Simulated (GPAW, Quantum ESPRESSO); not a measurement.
**NiO (Fm-3m): the Ni L₃ absorption edge**

What does one-electron theory with a core hole give for the Ni L₃ edge of NiO (Fm-3m)?

Method: X-ray absorption from dipole matrix elements to empty bands, plane-wave PAW LDA+U, in GPAW 26.7.0.

**1. The starting structure**

Symmetry: Fm-3m, No. 225, cubic system. Conventional cell: a = 4.172 Å, b = 4.172 Å, c = 4.172 Å, α = 90.00°, β = 90.00°, γ = 90.00°. Nearest to Ni lie 6 O at 2.09 Å. Nearest to O lie 6 Ni at 2.09 Å. Farther neighbours and most contacts between anions are not listed.

**2. The field without a hole**

A plain self-consistent run shows whether there is a gap and which moments survive; both decide the set-up of the core-hole run.

Input file scf.py:

```python
import numpy as np
from ase import Atoms
from ase.parallel import parprint, paropen
from gpaw import GPAW, PW, FermiDirac, Mixer, MixerDif, setup_paths
from gpaw.test import gen
setup_paths.insert(0, '.')
gen('Ni', name='nch2p', xcname='LDA', corehole=(2, 1, 0), write_xml=True)
from gpaw.mpi import world
world.barrier()

atoms = Atoms('Ni2O2',
    cell=[[2.08590164, 2.08590164, 4.17180328],
     [4.17180328, 2.08590164, 2.08590164],
     [2.08590164, 4.17180328, 2.08590164]],
    scaled_positions=[[0, 0, 0],
     [0.5, 0.5, 0.5],
     [0.25, 0.25, 0.25],
     [0.75, 0.75, 0.75]],
    magmoms=[2.0, -2.0, 0.0, 0.0],
    pbc=True)
atoms.calc = calc = GPAW(legacy_gpaw=True, mode=PW(500, force_complex_dtype=True), xc='LDA', setups={'Ni': ':d,5', 0: 'nch2p:d,5'},
    kpts={'size': (10, 10, 10), 'gamma': True}, occupations=FermiDirac(0.05),
    charge=0, mixer=MixerDif(0.05, 8, 50), maxiter=150,
    convergence={'density': 0.0001, 'eigenstates': 1e-6}, txt='scf.txt')
energy = atoms.get_potential_energy() + calc.get_reference_energy()
ef = calc.get_fermi_level()
out = dict(energy=energy, fermi=ef, forces=atoms.get_forces().tolist(), magmoms=atoms.get_magnetic_moments().tolist())
parprint(f'all-electron energy {energy:.4f} eV, Fermi level {ef:.4f} eV')
ev = np.array([[calc.get_eigenvalues(k, s) for k in range(len(calc.get_ibz_k_points()))] for s in range(calc.get_number_of_spins())])
out['homo'], out['lumo'], out['counts'] = ev[ev < ef].max(), ev[ev > ef].min(), sorted(set((ev < ef).sum((0, 2)).tolist()))
out['filled'] = (ev[:, 0] < ef).sum(1).tolist()
import json
with paropen('out.json', 'w') as f:
    json.dump(out, f)
```

The run is started by

```bash
OMP_NUM_THREADS=1 mpirun -n 4 gpaw python scf.py
```

Numbers of over 12 decimals in the logs are rounded to 6 here.

The log of the run:

```text
Input parameters:
  convergence: {density: 0.0001,
                eigenstates: 1e-06}
  kpts: {gamma: True,
         size: (10, 10, 10)}
  maxiter: 150
  mixer: {backend: pulay,
          beta: 0.05,
          method: difference,
          nmaxold: 8,
          weight: 50}
  mode: {ecut: 500.0,
         force_complex_dtype: True,
         name: pw}
  occupations: {fixmagmom: False,
                name: fermi-dirac,
                width: 0.05}
  setups: {0: nch2p:d,5,
           Ni: :d,5}

Initialize ...

[... PAW data sets ...]

Reference energy: -86657.007876  # eV

Spin-polarized calculation.
Initial magnetic moment: 0.000000

[... convergence settings ...]
Symmetries present (total): 12
  [... symmetry matrices ...]

1000 k-points: 10 x 10 x 10 Monkhorst-Pack grid + [1/20,1/20,1/20]
116 k-points in the irreducible part of the Brillouin zone
       k-points in crystal coordinates                weights
   0:     0.00000000    0.00000000    0.00000000          1/1000
   1:     0.10000000    0.00000000   -0.10000000          6/1000
   2:     0.10000000    0.00000000    0.00000000          6/1000
   3:     0.10000000    0.10000000   -0.10000000          6/1000
   4:     0.10000000    0.10000000    0.00000000          6/1000
   5:     0.10000000    0.10000000    0.10000000          2/1000
   6:     0.20000000   -0.10000000   -0.10000000          6/1000
   7:     0.20000000    0.00000000   -0.20000000          6/1000
   8:     0.20000000    0.00000000   -0.10000000         12/1000
   9:     0.20000000    0.00000000    0.00000000          6/1000
          ...
 115:     0.50000000    0.50000000    0.50000000          1/1000

Wave functions: Plane wave expansion
  Cutoff energy: 500.000 eV
  Number of coefficients (min, max): 907, 954
  Pulay-stress correction: 0.000000 eV/Ang^3 (de/decut=0.000000)
  Using FFTW library
  Wavefunction extrapolation:
    Improved wavefunction reuse through dual PAW basis

Occupation numbers: Fermi-Dirac:
  width: 0.0500  # eV

Eigensolver
   Davidson(niter=2)

Densities:
  Coarse grid: 27*27*27 grid
  Fine grid: 54*54*54 grid
  Total Charge: 0.000000

Density mixing:
  Method: difference
  Backend: pulay
  Linear mixing parameter: 0.05
  old densities: 8
  Width of damping distribution: 1.1
  Damping of long wavelength oscillations: 50

[... Hamiltonian set-up ...]
Number of atoms: 4
Number of atomic orbitals: 32
Number of bands in calculation: 31
Number of valence electrons: 44
Bands to converge: occupied

... initialized

Initializing position-dependent things.

Density initialized from atomic densities
Creating initial wave functions:
  31 bands from LCAO basis set

                          O

                    Ni

             O

       Ni

Atomic positions and initial magnetic moments

Positions:
   0 Ni     0.000000    0.000000    0.000000    ( 0.0000,  0.0000,  2.0000)
   1 Ni     4.171803    4.171803    4.171803    ( 0.0000,  0.0000, -2.0000)
   2 O      2.085902    2.085902    2.085902    ( 0.0000,  0.0000,  0.0000)
   3 O      6.257705    6.257705    6.257705    ( 0.0000,  0.0000,  0.0000)

Unit cell:
           periodic     x           y           z      points  spacing
  1. axis:    yes    2.085902    2.085902    4.171803    27     0.0932
  2. axis:    yes    4.171803    2.085902    2.085902    27     0.0932
  3. axis:    yes    2.085902    4.171803    2.085902    27     0.0932

  Lengths:   5.109395   5.109395   5.109395
  Angles:   33.557310  33.557310  33.557310

Effective grid spacing dv^(1/3) = 0.1226

iter:   1   -24.725354                   -0.0000
iter:   2   -26.863321   -0.59  -1.28    -0.0000
iter:   3   -27.192643   -1.32  -1.29    -0.0000
iter:   4   -27.577326   -2.00  -1.54    -0.0000
iter:   5   -27.979389   -1.82  -1.80    -0.0000
iter:   6   -27.975288   -3.20  -1.89    -0.0000
iter:   7   -27.943429   -2.96  -2.34    +0.0000
iter:   8   -27.946238   -4.01  -2.85    +0.0000
iter:   9   -27.946934c  -4.60  -2.92    -0.0000
iter:  10   -27.944868c  -4.16  -3.00    -0.0000
iter:  11   -27.944854c  -5.85  -3.94    -0.0000
iter:  12   -27.944989c  -6.08c -3.83    +0.0000
iter:  13   -27.944986c  -6.41c -4.20c   +0.0000

Converged after 13 iterations.

Dipole moment: (0.000000, 0.000000, 0.000000) |e|*Ang

Total magnetic moment: (0.000000, 0.000000, 0.000000)
Local magnetic moments:
   0 Ni ( 0.000000,  0.000000,  1.655909)
   1 Ni ( 0.000000,  0.000000, -1.655907)
   2 O  ( 0.000000,  0.000000, -0.000001)
   3 O  ( 0.000000,  0.000000, -0.000001)

Energy contributions relative to reference atoms: (reference = -86657.007876)

Kinetic:        +53.283056
Potential:      -42.966677
External:        +0.000000
XC:             -38.238223
Entropy (-ST):   -0.000000
Local:           -0.023143
SIC:             +0.000000
--------------------------
Free energy:    -27.944986
Extrapolated:   -27.944986

Spin contamination: 1.756890 electrons
Showing only first 2 kpts
                      Up                     Down
 Kpt  Band  Eigenvalues  Occupancy  Eigenvalues  Occupancy
  0    20      5.48529    1.00000      5.48531    1.00000
  0    21      5.48529    1.00000      5.48531    1.00000
  0    22      9.32975    0.00000      9.32975    0.00000
  0    23     10.23224    0.00000     10.23231    0.00000

  1    20      5.50198    1.00000      5.50200    1.00000
  1    21      6.01242    1.00000      6.01241    1.00000
  1    22      9.94045    0.00000      9.94053    0.00000
  1    23      9.99099    0.00000      9.99106    0.00000

Fermi level: 7.65142

Gap: 3.032 eV
Transition (v -> c):
  (s=0, k=115, n=21, [0.50, 0.50, 0.50]) -> (s=1, k=0, n=22, [0.00, 0.00, 0.00])
Direct/indirect transitions are different
Direct gap: 3.514 eV
Transition at: (s=0, k=114, n=21, [0.50, 0.50, 0.40])

Forces in eV/Ang:
  0 Ni    0.00000   -0.00000    0.00000
  1 Ni    0.00000    0.00000    0.00000
  2 O    -0.00121   -0.00121   -0.00121
  3 O     0.00121    0.00121    0.00121
Scalar-relativistic atomic LDA calculation for Ni (Nickel, Z=28)
Core hole in 2p state (2p occupation: 6.0)
600 radial gridpoints.
|------------------------------------------------|
|------------------------------------------------|
[... the atom generator's iteration count ...]

Energy contributions:
-------------------------
Kinetic:    +1537.751258
XC:           -60.699976
Potential:  -2994.820198
-------------------------
Total:      -1517.768916

state      eigenvalue         ekin         rmax
-----------------------------------------------
1s^2.0 :  -301.035028   388.934024        0.035
2s^2.0 :   -35.997604    72.392377        0.205
2p^6.0 :   -31.023259    70.728959        0.165
3s^2.0 :    -4.059448    15.962886        0.640
3p^6.0 :    -2.618967    14.035345        0.646
3d^8.0 :    -0.335915     8.991402        0.627
4s^2.0 :    -0.215280     1.327822        2.220
4p^0.0 :    -0.049170     0.563687        3.144
-----------------------------------------------
(units: Bohr and Hartree)

Generating PAW setup
Kinetic energy of the core from tauc = 1391.507298
Cutoffs:
rc(s)=2.200
rc(p)=2.280
rc(d)=2.150
rc(vbar)=2.220
rc(comp)=2.180
rc(nct)=2.280

Kinetic energy of the core states: 1378.952329
Charge: 0.0
Core electrons: 12.0
Valence electrons: 16.0
Pseudo-core charge: 0.043714
Shape function alpha=2.104
Pseudo-electron charge 4.284307
state    eigenvalue         norm
--------------------------------
4s(2) :    -0.215280     1.060160
*s    :     0.784720
3p(6) :    -2.618967     0.052480
4p(0) :    -0.049170     1.003908
3d(8) :    -0.335915     0.225674
*d    :     0.664085
--------------------------------

Diagonalizing with gridspacing h=0.050

state   all-electron     PAW
-------------------------------
4s:      -0.215280    -0.215531
3p:      -2.618967    -2.619713
3d:      -0.335915    -0.336667
*f:                    0.071842
-------------------------------
all-electron energy -86684.9529 eV, Fermi level 7.6514 eV
```

The job ended after 79 s (4 MPI ranks of Arm Neoverse V2, shared host; peak memory 0.38 GiB).

The mesh shows a gap of 3.03 eV, so the hole is first treated in a charged cell, without the excited electron.

Site moments (μB): 1.66, -1.66, 0.00, 0.00.

**3. Spectrum without a core hole, Ni atom 1**

This cheap baseline ignores the attraction of the hole: it shows the absorber's empty states as they are in the ground state. The data set with a hole of occupation 0 only carries the core orbital.

The absorber has 6 O at 2.09 Å (octahedral, site symmetry m-3m).

Input file xas.py:

```python
import numpy as np
from ase import Atoms
from ase.parallel import parprint, paropen
from gpaw import GPAW, PW, FermiDirac, Mixer, MixerDif, setup_paths
from gpaw.test import gen
setup_paths.insert(0, '.')
gen('Ni', name='nch2p', xcname='LDA', corehole=(2, 1, 0), write_xml=True)
from gpaw.mpi import world
world.barrier()

atoms = Atoms('Ni2O2',
    cell=[[2.08590164, 2.08590164, 4.17180328],
     [4.17180328, 2.08590164, 2.08590164],
     [2.08590164, 4.17180328, 2.08590164]],
    scaled_positions=[[0, 0, 0],
     [0.5, 0.5, 0.5],
     [0.25, 0.25, 0.25],
     [0.75, 0.75, 0.75]],
    magmoms=[2.0, -2.0, 0.0, 0.0],
    pbc=True)
atoms.calc = calc = GPAW(legacy_gpaw=True, mode=PW(500, force_complex_dtype=True), xc='LDA', setups={'Ni': ':d,5', 0: 'nch2p:d,5'},
    kpts={'size': (10, 10, 10), 'gamma': True}, occupations=FermiDirac(0.02),
    charge=0, mixer=MixerDif(0.05, 8, 50), maxiter=150,
    convergence={'density': 0.0001, 'eigenstates': 1e-6}, txt='scf.txt')
energy = atoms.get_potential_energy() + calc.get_reference_energy()
ef = calc.get_fermi_level()
out = dict(energy=energy, fermi=ef, forces=atoms.get_forces().tolist(), magmoms=atoms.get_magnetic_moments().tolist())
parprint(f'all-electron energy {energy:.4f} eV, Fermi level {ef:.4f} eV')
ev = np.array([[calc.get_eigenvalues(k, s) for k in range(len(calc.get_ibz_k_points()))] for s in range(calc.get_number_of_spins())])
out['homo'], out['lumo'], out['counts'] = ev[ev < ef].max(), ev[ev > ef].min(), sorted(set((ev < ef).sum((0, 2)).tolist()))
out['filled'] = (ev[:, 0] < ef).sum(1).tolist()

from ase.units import Ha
from gpaw.xas import dipole_matrix_elements
nb = int(calc.get_number_of_electrons() / 2) + 35
top = nb
nscf = calc.fixed_density(kpts={'size': (6, 6, 6), 'gamma': True},
    convergence={'eigenstates': 1.0}, txt='nscf.txt')
nscf.diagonalize_full_hamiltonian(nbands=nb)
cell = atoms.cell.array
ops = [cell.T @ U.T @ np.linalg.inv(cell.T) for U in nscf.wfs.kd.symmetry.op_scc]
filled = [22, 22]  # bands filled in the ground state, by spin
E = np.arange(-25, 34, 0.1)
fwhm = np.interp(E, [4, 25], [0.9, 3.5])
Y, X, zero, highest = 0, 0, 1e9, 1e9
for spin in range(nscf.get_number_of_spins()):
    wfs = nscf.wfs
    mine = wfs.bd.get_slice()  # this rank's bands
    A = dipole_matrix_elements(wfs.setups[0])
    eps = np.zeros((wfs.kd.nibzkpts, nb))
    d = np.zeros((3, A.shape[1], wfs.kd.nibzkpts, nb), complex)
    for kpt in wfs.kpt_u:
        if kpt.s == spin and 0 in kpt.P_ani:
            eps[kpt.k, mine] = kpt.eps_n * Ha
            d[:, :, kpt.k, mine] = (kpt.weight * wfs.nspins / 2) ** 0.5 * np.inner(A, kpt.P_ani[0])
    world.sum(eps)
    world.sum(d)
    T = np.einsum('amkn,bmkn->abkn', d, d.conj()).real
    T = sum(np.einsum('ai,ijkn,bj->abkn', R, T, R) for R in ops) / len(ops)
    empty = np.ones_like(eps, bool) & (np.arange(nb) >= filled[spin])
    zero, highest = min(zero, eps[empty].min()), min(highest, eps[:, top - 1].min())
    lines = [(eps, T, empty)] if spin == 0 else lines + [(eps, T, empty)]
for eps, T, empty in lines:
    f = np.einsum('aakn->akn', T).reshape(3, -1)
    x = eps.ravel() - zero
    w = np.interp(x, E, fwhm) / 2.35482
    g = np.exp(-0.5 * ((E[:, None] - x) / w) ** 2) / (w * (2 * np.pi) ** 0.5)
    Y = Y + (f * empty.ravel()) @ g.T
    X = X + (f * ~empty.ravel()) @ g.T
out.update(E=E.round(2).tolist(), xas=Y.tolist(), xes=X.tolist(), zero=zero, valid=highest - zero, nk=len(eps), nb=nb)
for i in range(0, len(E), 10):
    parprint(f'{E[i]:7.2f}', *(f'{v:10.3e}' for v in Y[:, i]))
import json
with paropen('out.json', 'w') as f:
    json.dump(out, f)
```

The run is started by

```bash
OMP_NUM_THREADS=1 mpirun -n 4 gpaw python xas.py
```

The log of the run:

```text
Input parameters:
  convergence: {density: 0.0001,
                eigenstates: 1e-06}
  kpts: {gamma: True,
         size: (10, 10, 10)}
  maxiter: 150
  mixer: {backend: pulay,
          beta: 0.05,
          method: difference,
          nmaxold: 8,
          weight: 50}
  mode: {ecut: 500.0,
         force_complex_dtype: True,
         name: pw}
  occupations: {fixmagmom: False,
                name: fermi-dirac,
[...]
4s:      -0.215280    -0.215531
3p:      -2.618967    -2.619713
3d:      -0.335915    -0.336667
*f:                    0.071842
-------------------------------
all-electron energy -86684.9529 eV, Fermi level 8.0015 eV
 -25.00 1.535e-252 1.535e-252 1.535e-252
 -24.00 9.055e-243 9.055e-243 9.055e-243
 -23.00 3.402e-233 3.402e-233 3.402e-233
 -22.00 8.147e-224 8.147e-224 8.147e-224
[...]
32.00  1.385e-04  1.385e-04  1.385e-04
  33.00  1.105e-04  1.105e-04  1.105e-04
[key lines of the parts left out:]
Converged after 13 iterations.
Dipole moment: (0.000000, 0.000000, 0.000000) |e|*Ang
Free energy:    -27.944983
Fermi level: 8.00147
```

Run time: 2.2 min. Hardware: 4 MPI ranks; peak memory 0.52 GiB; 8.8 min of CPU time.

The Ni L₃ spectrum, Ni atom 1, no core hole (energy from the lowest empty level; intensity scaled to a mean of 1 over the first 20 eV):

```
E (eV)  intensity
  -2.0       0.00
  -1.0       0.01
   0.0       3.29
   1.0      10.23
   2.0       0.25
   3.0       0.06
   4.0       0.16
   5.0       0.30
   6.0       0.21
   7.0       0.21
   8.0       0.41
   9.0       0.93
  10.0       0.94
  11.0       0.48
  12.0       0.27
  13.0       0.21
  14.0       0.23
  15.0       0.31
  16.0       0.41
  17.0       0.49
  18.0       0.56
  19.0       0.64
  20.0       0.70
  21.0       0.79
  22.0       0.85
  23.0       0.82
  24.0       0.71
  25.0       0.63
  26.0       0.68
  27.0       0.86
  28.0       1.06
  29.0       1.12
  30.0       1.00
  31.0       0.76
  32.0       0.54
```

Main maxima below 30 eV (height): 0.7 eV (11.98), 9.5 eV (1.06) and 28.8 eV (1.12). At an L edge the dipole rule selects empty d (and weakly s) states on the absorber, and the strong line at the onset measures the empty part of its d band. 2p–3d multiplets, which reshape such L edges, aren't in a one-electron spectrum.

The same matrix elements for filled bands give the Ni L₃ emission of Ni atom 1 (ground-state approximation; energy from the lowest empty level, largest value 1):

```
E (eV)  emission
-24.00      0.00
-23.25      0.00
-22.50      0.00
-21.75      0.00
-21.00      0.00
-20.25      0.00
-19.50      0.00
-18.75      0.00
-18.00      0.00
-17.25      0.00
-16.50      0.00
-15.75      0.00
-15.00      0.00
-14.25      0.00
-13.50      0.00
-12.75      0.00
-12.00      0.00
-11.25      0.00
-10.50      0.00
 -9.75      0.07
 -9.00      0.30
 -8.25      0.51
 -7.50      0.37
 -6.75      0.48
 -6.00      0.75
 -5.25      0.87
 -4.50      0.99
 -3.75      0.62
 -3.00      0.12
 -2.25      0.00
 -1.50      0.00
 -0.75      0.00
  0.00      0.00
  0.75      0.00
  1.50      0.00
  2.25      0.00
  3.00      0.00
```

Emission maxima: -8.4 eV (0.53) and -4.6 eV (1.00).

**4. Reference energy of the supercell**

The photon energy needs a difference of total energies, so the cell and mesh of the coming hole run are first run without a hole.

scf.py, as its differences from that of step 2:

```diff
@@ -10,14 +10,38 @@
 
-atoms = Atoms('Ni2O2',
-    cell=[[2.08590164, 2.08590164, 4.17180328],
-     [4.17180328, 2.08590164, 2.08590164],
-     [2.08590164, 4.17180328, 2.08590164]],
+atoms = Atoms('Ni14O14',
+    cell=[[-2.08590164, 0, -6.25770492],
+     [-6.25770492, -2.08590164, 0],
+     [0, 6.25770492, 2.08590164]],
     scaled_positions=[[0, 0, 0],
+     [0.14285714, 0.28571429, 0.42857143],
+     [0.71428571, 0.42857143, 0.14285714],
+     [0.42857143, 0.85714286, 0.28571429],
+     [0.57142857, 0.14285714, 0.71428571],
+     [0.28571429, 0.57142857, 0.85714286],
+     [0.85714286, 0.71428571, 0.57142857],
      [0.5, 0.5, 0.5],
-     [0.25, 0.25, 0.25],
-     [0.75, 0.75, 0.75]],
-    magmoms=[2.0, -2.0, 0.0, 0.0],
+     [0.64285714, 0.78571429, 0.92857143],
+     [0.21428571, 0.92857143, 0.64285714],
+     [0.92857143, 0.35714286, 0.78571429],
+     [0.07142857, 0.64285714, 0.21428571],
+     [0.78571429, 0.07142857, 0.35714286],
+     [0.35714286, 0.21428571, 0.07142857],
+     [0.75, 0.75, 0.25],
+     [0.89285714, 0.03571429, 0.67857143],
+     [0.46428571, 0.17857143, 0.39285714],
+     [0.17857143, 0.60714286, 0.53571429],
+     [0.32142857, 0.89285714, 0.96428571],
+     [0.03571429, 0.32142857, 0.10714286],
+     [0.60714286, 0.46428571, 0.82142857],
+     [0.25, 0.25, 0.75],
+     [0.39285714, 0.53571429, 0.17857143],
+     [0.96428571, 0.67857143, 0.89285714],
+     [0.67857143, 0.10714286, 0.03571429],
+     [0.82142857, 0.39285714, 0.46428571],
+     [0.53571429, 0.82142857, 0.60714286],
+     [0.10714286, 0.96428571, 0.32142857]],
+    magmoms=[2.0, 2.0, 2.0, 2.0, 2.0, 2.0, 2.0, -2.0, -2.0, -2.0, -2.0, -2.0, -2.0, -2.0, 0.0, 0.0, 0.0, 0.0, 0.0, 0.0, 0.0, 0.0, 0.0, 0.0, 0.0, 0.0, 0.0, 0.0],
     pbc=True)
 atoms.calc = calc = GPAW(legacy_gpaw=True, mode=PW(500, force_complex_dtype=True), xc='LDA', setups={'Ni': ':d,5', 0: 'nch2p:d,5'},
-    kpts={'size': (10, 10, 10), 'gamma': True}, occupations=FermiDirac(0.05),
+    kpts={'size': (2, 2, 2), 'gamma': True}, occupations=FermiDirac(0.02),
     charge=0, mixer=MixerDif(0.05, 8, 50), maxiter=150,
```

The run is started by

```bash
OMP_NUM_THREADS=1 mpirun -n 4 gpaw python scf.py
```

The log of the run:

```text
Input parameters:
  convergence: {density: 0.0001,
                eigenstates: 1e-06}
  kpts: {gamma: True,
         size: (2, 2, 2)}
  maxiter: 150
  mixer: {backend: pulay,
          beta: 0.05,
          method: difference,
          nmaxold: 8,
          weight: 50}
  mode: {ecut: 500.0,
         force_complex_dtype: True,
         name: pw}
  occupations: {fixmagmom: False,
                name: fermi-dirac,
[...]
*s    :     0.784720
3p(6) :    -2.618967     0.052480
4p(0) :    -0.049170     1.003908
3d(8) :    -0.335915     0.225674
*d    :     0.664085
--------------------------------

Diagonalizing with gridspacing h=0.050

state   all-electron     PAW
-------------------------------
4s:      -0.215280    -0.215531
3p:      -2.618967    -2.619713
3d:      -0.335915    -0.336667
*f:                    0.071842
-------------------------------
all-electron energy -606794.5978 eV, Fermi level 6.9786 eV
[key lines of the parts left out:]
Converged after 15 iterations.
Dipole moment: (0.000000, -0.000000, -0.000000) |e|*Ang
Free energy:   -195.542701
Fermi level: 6.97863
```

Run time: 2 min. Hardware: 4 MPI ranks; peak memory 0.76 GiB.

Reference energy: -606794.598 eV with the cores included.

[end of part 1 of 3]

[Banner, clock and machine lines of the logs are left out without a mark of their own.]

[Logs are printed without paths, hosts, clocks, repeated set-up lines and the standing remarks that a program may print on its own settings, such as how far it seeks lower states.]

[Hosts, paths, dates, database ids (printed as entryN), source tags and the programs' standing remarks are cut or masked in the printed files.]

[Lists of maxima count a maximum above −3 eV only where it reaches 4 % of the highest in the window and stands out from its surroundings by 2 % of it (1.5 % where it reaches 55 %); shoulders and weaker maxima are passed over, and of the rest the first, up to two pre-edge ones and the few strongest are named.]

[This study's Quantum ESPRESSO runs used version 7.5.]
